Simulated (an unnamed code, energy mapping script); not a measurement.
# EuCd2P2: J from the energies of magnetic orders

How strongly do the moments of EuCd2P2 couple under PBE+U (6 eV)? The plan is to run several orders and fit a Heisenberg model.

Calculated with the unnamed code; PBE with U = 6 eV on Eu f, ortho-atomic projectors; plane waves, U on orthogonalised atomic orbitals unless named otherwise, collinear spin, no spin–orbit coupling.

The experiments to compare with:

For EuCd2P2, trigonal layered P-3m1 (single crystal), “Optical properties and carrier localization in the layered phosphide EuCd2P2” (2022, arxiv:2209.10606) quotes earlier work: ordering temperature (Neel temperature) about 11.5 K [literature value quoted in introduction].

## 1. Starting point

The structure is trigonal, space group P-3m1 (No. 164). The conventional cell has a = 4.340 Å, b = 4.340 Å, c = 7.133 Å, α = 90.00°, β = 90.00°, γ = 120.00°. Eu has 6 P at 3.06 Å nearest. Nearest to Cd lie 4 P at 2.64 to 2.79 Å. P has 4 Cd at 2.64 to 2.79 Å and 3 Eu at 3.06 Å nearest. Farther neighbours are not listed.

The cell comes from a database of computed structures, and need not be the one that the compound takes in experiment.

The U corrects the self-interaction that lets semilocal functionals spread d and f electrons too far. Its value here is typed, not computed.

## 2. Which atoms carry moments

One run in the crystal's own cell, under PBE with U = 5.4 eV on Eu f, ortho-atomic projectors, shows which elements keep a moment. Transition or f elements with 0.3 μB or more enter the spin model; moments induced on other atoms do not.

input.yaml

```yaml
crystal:
  lattice:
    - [4.339728551, 0.0, 0.0]
    - [-2.169864275, 3.758315171, 0.0]
    - [0.0, 0.0, 7.13261692]
  atoms:
    - { symbol: Eu, position: [0.0, 0.0, 0.0], spin: 7.0 }
    - { symbol: Cd, position: [0.666666667, 0.333333333, 0.36159118] }
    - { symbol: Cd, position: [0.333333333, 0.666666667, 0.63840882] }
    - { symbol: P, position: [0.666666667, 0.333333333, 0.75297234] }
    - { symbol: P, position: [0.333333333, 0.666666667, 0.24702766] }
magnetization:
  spin_polarized: true
kpoints:
  mp_grid: { grid: [8, 8, 4] }
hamiltonian:
  xc: pbe
  hubbard:
    sites: [{ species: Eu, l: f, u_eff: 5.4 }]
    projectors: ortho-atomic
scf:
  occupations: { method: fermi_dirac, width: 0.1 }
output:
  eigenvalues: true
```

Command:

```console
dft run input.yaml --threads 4 --pin off --max-ram 8192MiB --backend cpu --events-out ev --progress --plain --runs-dir out
```

Numbers of over 12 decimals in the logs are rounded to 6 here.

The program printed:

```text
Engine: dft, aarch64-unknown-linux-gnu
Pseudopotentials: kind: paw
Pseudopotential: Eu, paw, valence charge 17, recommended cutoff 420 eV (normal), Eu.paw
Pseudopotential: Cd, paw, valence charge 20, recommended cutoff 420 eV (normal), Cd.paw
Pseudopotential: P, paw, valence charge 5, recommended cutoff 420 eV (normal), P.paw
Functional definition: PBE
  parameter kappa = 0.804
  parameter beta = 0.066725
  exchange = pbe_x(kappa = kappa, mu = beta*pi^2/3)
  correlation = pbe_c(beta = beta)
Crystal: 5 atoms, lattice volume = 116.333 Å³
Basis set: ecut = 420 eV, 2273 PW (Γ)
Bands: 47, of which v1, the nominal top of the filled ones, is band 34 counted from 1 (33 counted from 0)
Symmetry: 12 space group operations
Space group: P-3m1 (ITA 164), of the structure as read, at distance tolerance 4.9e-5 Å
Magnetic group: BNS 164.85 (UNI 1315), of the structure as read, at distance tolerance 4.9e-5 Å
k-points: 35 of 256
Non-local potential: Eu, projectors of the file, l = 0: 3, l = 1: 2, l = 2: 2, l = 3: 3
Non-local potential: Cd, projectors of the file, l = 0: 3, l = 1: 2, l = 2: 2, l = 3: 1
Non-local potential: P, projectors of the file, l = 0: 2, l = 1: 2, l = 2: 2
PAW form: soft (Blöchl's): semilocal exchange-correlation on the pseudo side does not see the compensation charge
PAW one-centre angular grid: Eu, 590 points (default); XC on 64 Gauss nodes
PAW one-centre angular grid: Cd, 590 points (default); XC on 64 Gauss nodes
PAW one-centre angular grid: P, 110 points (default); XC on 64 Gauss nodes
Initial density: superposition of atomic densities (chi_scale 0.1, normalization cell, long waves kept (reshape's long-wave potential 0.17 eV rms))
Initial wavefunctions: pseudopotential atomic-orbital guess
Functional: x = pbe(κ = 0.804, μ = 0.219515), c = pbe(β = 0.066725)
SCF iter   1: F=—  HF=-26788.320283 eV  |F-HF|=—  |Δ(HF+E_count)|=         —  Δρ=3.40e-2 (↑3.40e-2 ↓2.34e-2)  dr2=2.46e0  dr2_m=4.57e-1  M=6.981 μB ∫|m|=7.050 μB  β_m=0.30  ethr=3.10e-3  ⟨swp⟩=6.8  Hψ=13093  notcnv=0  defer=12
preconditioner: auto → Kerker (q_TF=auto, 2.489 Å⁻¹)  [metal: Δε(μ)=0.053 eV  Ē_g=12.240 eV  σ=0.100 eV  W_gap=0.13  n_scr=34 (ndim 8)  ℏωp=24.1 eV  f_vac=0.011  D(μ)=0.36/eV (n_scr^D=0)]
spin=Collinear: Kerker preconditioning applied to the charge; magnetization (m = ρ↑ − ρ↓) channel mixes plain (no charge-response kernel on spin).
SCF iter   2: F=—  HF=-26788.462700 eV  |F-HF|=—  |Δ(HF+E_count)|=   1.42e-1  Δρ=2.56e-2 (↑2.56e-2 ↓1.66e-2)  dr2=1.55e0  dr2_m=2.34e-1  M=6.996 μB ∫|m|=7.099 μB  β_m=0.61  ethr=3.10e-3  ⟨swp⟩=2.7  Hψ=5160  notcnv=0
[...]
SCF iter   3: F=—  HF=-26789.621750 eV  |F-HF|=—  |Δ(HF+E_count)|=   3.28e-4  Δρ=1.29e-4 (↑1.29e-4 ↓8.11e-5)  dr2=2.26e-4  dr2_m=1.07e-6  M=6.999 μB ∫|m|=7.159 μB  β_m=0.34  ethr=3.03e-7  ⟨swp⟩=2.0  Hψ=5684  notcnv=0
SCF iter   4: F=—  HF=-26789.621710 eV  |F-HF|=—  |Δ(HF+E_count)|=   4.03e-5  Δρ=3.90e-5 (↑3.11e-5 ↓3.90e-5)  dr2=3.28e-5  dr2_m=3.87e-7  M=6.999 μB ∫|m|=7.159 μB  β_m=0.49  ethr=3.03e-7  ⟨swp⟩=1.5  Hψ=3527  notcnv=0
SCF iter   5: F=—  HF=-26789.621702 eV  |F-HF|=—  |Δ(HF+E_count)|=   8.10e-6  Δρ=1.53e-5 (↑1.53e-5 ↓1.28e-5)  dr2=7.10e-7  dr2_m=8.88e-8  M=6.999 μB ∫|m|=7.159 μB  β_m=0.75  ethr=4.89e-8  ⟨swp⟩=1.9  Hψ=3736  notcnv=0
SCF iter   6: F=—  HF=-26789.621702 eV  |F-HF|=—  |Δ(HF+E_count)|=   2.71e-7  Δρ=1.02e-5 (↑1.02e-5 ↓3.84e-6)  dr2=1.69e-7  dr2_m=1.61e-8  M=6.999 μB ∫|m|=7.159 μB  β_m=0.78  ethr=1.06e-9  ⟨swp⟩=2.5  Hψ=5360  notcnv=0
SCF iter   7: F=-26789.621702 eV  HF=-26789.621702 eV  |F-HF|=1.80e-9  |Δ(HF+E_count)|=   4.73e-8  Δρ=1.79e-6 (↑1.79e-6 ↓1.20e-6)  dr2=4.33e-9  dr2_m=9.25e-10  M=6.999 μB ∫|m|=7.159 μB  ethr=1.49e-10  ⟨swp⟩=6.8  Hψ=11897  notcnv=0
SCF 1 converged in 7 iterations: F = -26789.621702 eV  dr2 = 4.33e-9
[...]
SCF converged after 15 iterations (8 of them in the search for the orbital order of the open f shells)
Magnetization: 6.9992 μB (36.9996 up, 30.0004 down)
Absolute magnetization: 7.1610 μB (∫|ρ↑−ρ↓|, with the PAW one-centre terms)
Spin contamination: 0.0133 ħ² per cell (⟨S²⟩ above its minimum at these occupations)
Per-site moments (μB) at R_I (Å): [(6.884464, 1.263505), (-0.00286755, 1.087113), (-0.00286755, 1.087113), (-0.026882, 1.087113), (-0.026882, 1.087113)]
Free energy (F): -26789.621702 eV
Harris-Foulkes:  -26789.621702 eV  (|F-HF|=1.80e-9)
Internal energy: -26789.619982 eV  (E = F + TS)
E sigma→0 (E₀):  -26789.620842 eV
Entropy (-TS):   -0.001720 eV (-0.344 meV/atom)
Fermi energy:    11.150645 eV
--- Per-component energies (eV) ---
  E_band       = -892.881162
  E_kinetic    = 1499.748985
  E_local      = -9474.276527  (includes V_loc(G=0)·N_el)
  E_nonlocal   = 613.810160
  E_hartree    = 4287.208169
  E_xc         = -654.484247
  E_vxc        = -768.866672  (∫ρ·V_xc dr)
  E_hubbard    = 0.173074  (on-site DFT+U / exact-exchange correction)
  E_vhub       = -18.445979  (the Hubbard potential's part of the band-sum identity)
  E_paw        = -15695.115197  (= ΣΔE_a)
  E_vpaw       = -1319.263355  (= ΣTr[D̂ρ^β])
  E_aug_tail   = 0.000032  (compensation charges beyond the density's cutoff)
  E_ewald      = -7366.684432
  E_smearing   = -0.001720  (= −TS)
  E_closure    = -0.000000  (closes the sum)
  Σ components = -26789.621702   (vs F -26789.621702, Δ=0.00e0)
--- Band table (eV; the first three rows and the last of 70) ---
  k-point 0 ↑: bands = [... 30 lower, 9.4080, 9.4595, 9.4595, 9.5328, 10.9269, 10.9269, 10.9567, 11.3275, ... 9 higher]
  k-point 1 ↑: bands = [... 30 lower, 9.3982, 9.4618, 9.4618, 9.5328, 9.9973, 10.6867, 10.6867, 11.5164, ... 9 higher]
  k-point 2 ↑: bands = [... 30 lower, 9.4603, 9.5328, 9.5498, 9.5498, 9.6050, 10.4352, 10.4352, 11.4312, ... 9 higher]
  k-point 34 ↓: bands = [... 30 lower, 12.8231, 13.2497, 14.2617, 14.4728, 15.1253, 15.2728, 16.3991, 16.8063, ... 9 higher]
Occupation matrices written to <dir>
```

Wall time 18 s (4 threads of Arm Neoverse V1, shared host); peak memory 0.64 GiB; 66 s of CPU time.

The column dr2 measures how far the density is from self-consistency, as an energy; F and HF (Harris–Foulkes) agree once it is small.

Spin moment in the sphere by atom:

```tsv
atom	spin moment in the sphere (μB)
Eu1	6.88
Cd2	0.00
Cd3	0.00
P4	-0.03
P5	-0.03
```

The run ends ferromagnetic; Eu carries the moments.

## 3. One set of occupation matrices for all orders

A corrected shell can settle in several orbital fillings. One parallel run, with an occupation width a fifth wider than the orders use, therefore is to supply the occupation matrices. All orders start from them.

input.yaml: that of step 2 with these lines changed.

```diff
@@ -18,6 +18,6 @@
   hubbard:
-    sites: [{ species: Eu, l: f, u_eff: 5.4 }]
+    sites: [{ species: Eu, l: f, u_eff: 6.0 }]
     projectors: ortho-atomic
 scf:
-  occupations: { method: fermi_dirac, width: 0.1 }
+  occupations: { method: fermi_dirac, width: 0.12 }
 output:
```

The program printed:

```text
[...]
Crystal: 5 atoms, lattice volume = 116.333 Å³
Basis set: ecut = 420 eV, 2273 PW (Γ)
Bands: 47, of which v1, the nominal top of the filled ones, is band 34 counted from 1 (33 counted from 0)
Symmetry: 12 space group operations
[...]
k-points: 35 of 256
[...]
SCF iter   1: F=—  HF=-26788.228587 eV  |F-HF|=—  |Δ(HF+E_count)|=         —  Δρ=3.55e-2 (↑3.55e-2 ↓2.34e-2)  dr2=2.60e0  dr2_m=4.78e-1  M=6.982 μB ∫|m|=7.057 μB  β_m=0.30  ethr=3.10e-3  ⟨swp⟩=6.7  Hψ=13037  notcnv=0  defer=12
[...]
SCF iter   5: F=-26789.603639 eV  HF=-26789.603639 eV  |F-HF|=2.39e-9  |Δ(HF+E_count)|=   2.55e-7  Δρ=3.02e-6 (↑2.75e-6 ↓3.02e-6)  dr2=3.69e-8  dr2_m=9.43e-10  M=6.999 μB ∫|m|=7.163 μB  ethr=1.49e-10  ⟨swp⟩=6.1  Hψ=14397  notcnv=0
SCF 1 converged in 5 iterations: F = -26789.603639 eV  dr2 = 3.69e-8
[...]
SCF converged after 13 iterations (8 of them in the search for the orbital order of the open f shells)
Magnetization: 6.9988 μB (36.9994 up, 30.0006 down)
Absolute magnetization: 7.1643 μB (∫|ρ↑−ρ↓|, with the PAW one-centre terms)
[...]
Per-site moments (μB) at R_I (Å): [(6.889749, 1.263505), (-0.00313413, 1.087113), (-0.00313413, 1.087113), (-0.027315, 1.087113), (-0.027315, 1.087113)]
Free energy (F): -26789.603639 eV
[...]
Internal energy: -26789.600325 eV  (E = F + TS)
E sigma→0 (E₀):  -26789.601982 eV
Entropy (-TS):   -0.003314 eV (-0.663 meV/atom)
Fermi energy:    11.127786 eV
[...]
--- Band table (eV; the first three rows and the last of 70) ---
  k-point 0 ↑: bands = [... 30 lower, 9.2066, 9.2117, 9.2117, 9.2846, 10.8896, 10.8896, 10.9129, 11.3286, ... 9 higher]
  k-point 1 ↑: bands = [... 30 lower, 9.2110, 9.2846, 9.3688, 9.3688, 9.8999, 10.6413, 10.6413, 11.5127, ... 9 higher]
  k-point 2 ↑: bands = [... 30 lower, 9.2122, 9.2846, 9.3754, 9.5512, 9.5512, 10.3719, 10.3719, 11.4321, ... 9 higher]
  k-point 34 ↓: bands = [... 30 lower, 12.8252, 13.2515, 14.2665, 14.4771, 15.1352, 15.2785, 16.4053, 16.8187, ... 9 higher]
Occupation matrices written to <dir>
```

Elapsed: 17 s, on 4 threads; peak memory 0.63 GiB.

Numbers from this step:

| Property | Result |
| --- | --- |
| final state | ferromagnetic |
| electrons in the corrected shells | 6.963 e |
| largest moment | 6.89 μB |

## 4. Order 1: parallel, cell A of 10 atoms

Each cell gets its own parallel run on the same mesh, so that most of the mesh error cancels in the differences.

input.yaml

```yaml
crystal:
  lattice:
    - [-4.339728551, 0.0, 0.0]
    - [1.0e-09, 7.516630342, 0.0]
    - [2.169864275, -3.758315171, -7.13261692]
  atoms:
    - { symbol: Eu, position: [0.0, 0.0, 0.0], spin: 7.0 }
    - { symbol: Eu, position: [0.5, 0.5, 0.0], spin: 7.0 }
    - { symbol: Cd, position: [0.31920441, 0.985871076, 0.63840882] }
    - { symbol: Cd, position: [0.81920441, 0.485871077, 0.63840882] }
    - { symbol: Cd, position: [0.68079559, 0.014128924, 0.36159118] }
    - { symbol: Cd, position: [0.18079559, 0.514128923, 0.36159118] }
    - { symbol: P, position: [0.12351383, 0.790180496, 0.24702766] }
    - { symbol: P, position: [0.62351383, 0.290180497, 0.24702766] }
    - { symbol: P, position: [0.87648617, 0.209819504, 0.75297234] }
    - { symbol: P, position: [0.37648617, 0.709819503, 0.75297234] }
magnetization:
  spin_polarized: true
kpoints:
  mp_grid: { grid: [7, 5, 7] }
hamiltonian:
  xc: pbe
  hubbard:
    sites:
      - { species: Eu, l: f, u_eff: 6.0 }
      - { site: 0, l: f, u_eff: 6.0, starting_ns: [{ spin: up, occupation_matrix: eu1_major }, { spin: down, occupation_matrix: eu1_minor }] }
      - { site: 1, l: f, u_eff: 6.0, starting_ns: [{ spin: up, occupation_matrix: eu1_major }, { spin: down, occupation_matrix: eu1_minor }] }
    projectors: ortho-atomic
    occupation_matrices:
      eu1_major:
        matrix:
          - [0.995, 0.0, 0.0, 0.0, 0.0, 0.0, 0.002]
          - [0.0, 0.993, 0.0, 0.0, -0.002, 0.0, 0.0]
          - [0.0, 0.0, 0.993, -0.002, 0.0, 0.0, 0.0]
          - [0.0, 0.0, -0.002, 0.992, 0.0, 0.0, 0.0]
          - [0.0, -0.002, 0.0, 0.0, 0.992, 0.0, 0.0]
          - [0.0, 0.0, 0.0, 0.0, 0.0, 0.995, 0.0]
          - [0.002, 0.0, 0.0, 0.0, 0.0, 0.0, 0.992]
      eu1_minor:
        matrix:
          - [0.002, 0.0, 0.0, 0.0, 0.0, 0.0, -0.001]
          - [0.0, 0.001, 0.0, 0.0, 0.0, 0.0, 0.0]
          - [0.0, 0.0, 0.001, 0.0, 0.0, 0.0, 0.0]
          - [0.0, 0.0, 0.0, 0.003, 0.0, 0.0, 0.0]
          - [0.0, 0.0, 0.0, 0.0, 0.003, 0.0, 0.0]
          - [0.0, 0.0, 0.0, 0.0, 0.0, 0.001, 0.0]
          - [-0.001, 0.0, 0.0, 0.0, 0.0, 0.0, 0.002]
scf:
  occupations: { method: fermi_dirac, width: 0.1 }
output:
  eigenvalues: true
  write_density: true
  write_potential: true
  elf: true
  volumetric_format: npy
```

The program printed:

```text
[...]
Crystal: 10 atoms, lattice volume = 232.667 Å³
Basis set: ecut = 420 eV, 4545 PW (Γ)
Bands: 89, of which v1, the nominal top of the filled ones, is band 67 counted from 1 (66 counted from 0)
Symmetry: 8 space group operations
[...]
k-points: 72 of 245
[...]
Starting moments: Σ|m| = 14 μB on 2 of 10 sites
[...]
SCF iter   1: F=—  HF=-53579.380077 eV  |F-HF|=—  |Δ(HF+E_count)|=         —  Δρ=1.93e-1 (↑1.93e-1 ↓1.45e-1)  dr2=2.09e1  dr2_m=5.99e1  M=14.002 μB ∫|m|=15.127 μB  β_m=1.00  ethr=3.10e-3  ⟨swp⟩=6.8  Hψ=47326  notcnv=0
[...]
SCF iter   5: F=—  HF=-53576.588111 eV  |F-HF|=—  |Δ(HF+E_count)|=    3.63e0  Δρ=3.39e-3 (↑3.39e-3 ↓2.32e-3)  dr2=1.64e-2  dr2_m=1.49e-2  M=13.999 μB ∫|m|=14.336 μB  β_m=0.30  ethr=9.90e-5  ⟨swp⟩=2.5  Hψ=21883  notcnv=0  defer=1054
[...]
spin-set hold released at iteration 5 (site moments contracting): the magnetisation degrees of freedom join the quasi-Newton model from the next iteration; the mixer history was flushed
SCF iter   6: F=—  HF=-53577.766139 eV  |F-HF|=—  |Δ(HF+E_count)|=    1.18e0  Δρ=2.78e-3 (↑2.01e-3 ↓2.78e-3)  dr2=8.69e-3  dr2_m=1.10e-2  M=13.999 μB ∫|m|=14.335 μB  β_m=0.65  ethr=1.23e-5  ⟨swp⟩=2.9  Hψ=21704  notcnv=0  defer=1053
[...]
SCF iter  13: F=-53579.207994 eV  HF=-53579.207994 eV  |F-HF|=1.89e-8  |Δ(HF+E_count)|=   4.13e-7  Δρ=1.74e-6 (↑1.63e-6 ↓1.74e-6)  dr2=3.24e-8  dr2_m=1.53e-9  M=13.999 μB ∫|m|=14.325 μB  ethr=7.46e-11  ⟨swp⟩=17.6  Hψ=66927  notcnv=0
SCF 1 converged in 13 iterations: F = -53579.207994 eV  dr2 = 3.24e-8
[...]
SCF converged after 13 iterations
Magnetization: 13.9988 μB (73.9994 up, 60.0006 down)
Absolute magnetization: 14.3281 μB (∫|ρ↑−ρ↓|, with the PAW one-centre terms)
[...]
Per-site moments (μB) at R_I (Å): [(6.889861, 1.263505), (6.889861, 1.263505), (-0.00313053, 1.087113), (-0.00313053, 1.087113), (-0.00313053, 1.087113), (-0.00313053, 1.087113), (-0.027130, 1.087113), (-0.027130, 1.087113), (-0.027130, 1.087113), (-0.027130, 1.087113)]
Free energy (F): -53579.207994 eV
[...]
Internal energy: -53579.205391 eV  (E = F + TS)
E sigma→0 (E₀):  -53579.206692 eV
Entropy (-TS):   -0.002603 eV (-0.260 meV/atom)
Fermi energy:    11.138777 eV
[...]
--- Specified on-site occupations, and those of the state reported ---
  electrons in the specified blocks: 13.9300 specified, 13.9272 found
  site 0 (l=f) ↓: largest change of an orbital's occupation 0.0008; electrons 0.0130 specified, 0.0116 found; spectral distance 0.0010
[...]
site 1 (l=f) ↑: largest change of an orbital's occupation 0.0005; electrons 6.9520 specified, 6.9520 found; spectral distance 0.0004
[...]
--- Band table (eV; the first three rows and the last of 144) ---
  k-point 0 ↑: bands = [... 63 lower, 9.2128, 9.2128, 9.2289, 9.2349, 9.2596, 9.2858, 10.0051, 10.1497, ... 18 higher]
  k-point 1 ↑: bands = [... 63 lower, 9.2287, 9.2349, 9.2583, 9.2708, 9.2708, 9.2858, 9.8967, 9.9297, ... 18 higher]
  k-point 2 ↑: bands = [... 63 lower, 9.2272, 9.2347, 9.2528, 9.2858, 9.4050, 9.4050, 9.5167, 9.7440, ... 18 higher]
  k-point 71 ↓: bands = [... 63 lower, 13.0334, 13.3318, 13.7992, 13.8060, 13.9999, 14.9651, 15.3141, 16.1918, ... 18 higher]
Occupation matrices written to <dir>
```

The job ended after 95 s (4 threads; peak memory 2.5 GiB; 6 min of CPU time).

Spin moment in the sphere by atom:

```tsv
atom	spin moment in the sphere (μB)
Eu1	6.89
Eu2	6.89
Cd3	0.00
Cd4	0.00
Cd5	0.00
Cd6	0.00
P7	-0.03
P8	-0.03
P9	-0.03
P10	-0.03
```

The run ends ferromagnetic.

Spin density in the ac plane at fractional y = 0.000, with atoms of Eu and Cd within 0.2 Å of it.

Values in e/Å³, 24 rows by 14 columns, each cell a mean:
```
 9  4  1  0  0  0  0  0  0  0  0  0  3  8
 2  1  0  0  0  0  0  0  0  0  0  0  1  2
 0  0  0  0  0  0  0  0  0  0  0  0  0  0
 0  0  0  0  0  0  0  0  0  0  0  0  0  0
 0  0  0  0  0  0  0  0  0  0  0  0  0  0
 0  0  0  0  0  0  0  0  0  0  0  0  0  0
 0  0  0  0  0  0  0  0  0  0  0  0  0  0
 0  0  0  0  0  0  0  0  0  0  0  0  0  0
 0  0  0  0  0  0  0  0  0  0  0  0  0  0
 0  0  0  0  0  0  0  0  0  0  0  0  0  0
 0  0  0  0  0  0  0  0  0  0  0  0  0  0
 0  0  0  0  0  0  0  0  0  0  0  0  0  0
 0  0  0  0  0  0  0  0  0  0  0  0  0  0
 0  0  0  0  0  0  0  0  0  0  0  0  0  0
 0  0  0  0  0  0  0  0  0  0  0  0  0  0
 0  0  0  0  0  0  0  0  0  0  0  0  0  0
 0  0  0  0  0  0  0  0  0  0  0  0  0  0
 0  0  0  0  0  0  0  0  0  0  0  0  0  0
 0  0  0  0  0  0  0  0  0  0  0  0  0  0
 0  0  0  0  0  0  0  0  0  0  0  0  0  0
 0  0  0  0  0  0  0  0  0  0  0  0  0  0
 1  1  0  0  0  0  0  0  0  0  0  0  0  0
 6  4  1  0  0  0  0  0  0  0  0  0  1  3
15  8  1  0  0  0  0  0  0  0  0  0  3 10
```
Columns run along a (4.3 Å), rows up along c (8.3 Å). Atoms in or near the plane, at fractional coordinates: Eu at (0.00, 0.00), Cd at (0.32, 0.64), Cd at (0.68, 0.36).

ELF in the ac plane at fractional y = 0.000, with atoms of Eu and Cd within 0.2 Å of it. It is the smooth field of the valence electrons, not physical close to the nuclei.

Values, 24 rows by 14 columns, each cell a mean:
```
0.34 0.67 0.74 0.44 0.11 0.05 0.08 0.09 0.06 0.08 0.37 0.72 0.73 0.41
0.75 0.73 0.51 0.19 0.06 0.09 0.13 0.12 0.06 0.07 0.30 0.64 0.76 0.75
0.58 0.41 0.17 0.06 0.08 0.15 0.18 0.15 0.09 0.05 0.15 0.39 0.58 0.64
0.15 0.08 0.06 0.09 0.15 0.19 0.20 0.17 0.12 0.06 0.06 0.11 0.18 0.21
0.10 0.11 0.14 0.17 0.18 0.19 0.19 0.18 0.17 0.13 0.11 0.10 0.10 0.10
0.25 0.21 0.18 0.21 0.27 0.30 0.28 0.21 0.18 0.20 0.25 0.29 0.31 0.30
0.31 0.21 0.22 0.35 0.47 0.51 0.44 0.29 0.19 0.23 0.37 0.47 0.49 0.45
0.27 0.19 0.33 0.54 0.73 0.74 0.57 0.34 0.20 0.26 0.44 0.53 0.53 0.46
0.21 0.22 0.43 0.66 0.85 0.77 0.55 0.30 0.19 0.30 0.45 0.52 0.50 0.39
0.18 0.22 0.40 0.56 0.64 0.55 0.39 0.21 0.19 0.31 0.40 0.43 0.40 0.31
0.17 0.18 0.28 0.37 0.39 0.32 0.22 0.16 0.19 0.24 0.26 0.26 0.25 0.22
0.15 0.15 0.16 0.19 0.19 0.16 0.15 0.15 0.16 0.16 0.16 0.16 0.16 0.16
0.17 0.19 0.20 0.20 0.20 0.19 0.17 0.15 0.19 0.26 0.30 0.27 0.19 0.15
0.21 0.30 0.35 0.36 0.33 0.25 0.18 0.22 0.36 0.50 0.52 0.45 0.29 0.18
0.25 0.40 0.48 0.48 0.40 0.25 0.19 0.35 0.55 0.75 0.75 0.56 0.34 0.19
0.32 0.47 0.54 0.52 0.40 0.22 0.22 0.44 0.66 0.86 0.77 0.54 0.30 0.19
0.38 0.49 0.52 0.48 0.35 0.20 0.22 0.41 0.54 0.61 0.53 0.37 0.21 0.21
0.34 0.39 0.40 0.36 0.27 0.19 0.19 0.29 0.36 0.38 0.31 0.22 0.19 0.24
0.16 0.17 0.17 0.16 0.16 0.17 0.18 0.20 0.21 0.21 0.19 0.17 0.16 0.16
0.08 0.09 0.08 0.06 0.07 0.11 0.16 0.19 0.19 0.19 0.16 0.11 0.07 0.06
0.44 0.46 0.37 0.18 0.06 0.06 0.12 0.18 0.19 0.15 0.09 0.06 0.12 0.28
0.75 0.75 0.69 0.45 0.15 0.05 0.09 0.15 0.15 0.09 0.06 0.18 0.49 0.68
0.54 0.66 0.77 0.60 0.22 0.06 0.07 0.11 0.09 0.05 0.14 0.47 0.73 0.71
0.05 0.42 0.78 0.61 0.21 0.05 0.07 0.08 0.06 0.06 0.29 0.67 0.73 0.32
```
Columns run along a (4.3 Å), rows up along c (8.3 Å). Atoms in or near the plane, at fractional coordinates: Eu at (0.00, 0.00), Cd at (0.32, 0.64), Cd at (0.68, 0.36).

(Continued in part 2 of 3.)

[Logs and program files are shortened in this print: banners, set-up blocks, solver, clock and traceback lines can be left out without a mark of their own.]

[Logs are printed without paths, hosts, clocks, repeated set-up lines and the standing remarks that a program may print on its own settings, such as how far it seeks lower states.]

[Hosts, paths, dates, database ids (printed as entryN), source tags and the programs' standing remarks are cut or masked in the printed files.]

[Where a cell is said to come from a database of computed structures, the database is the Materials Project.]
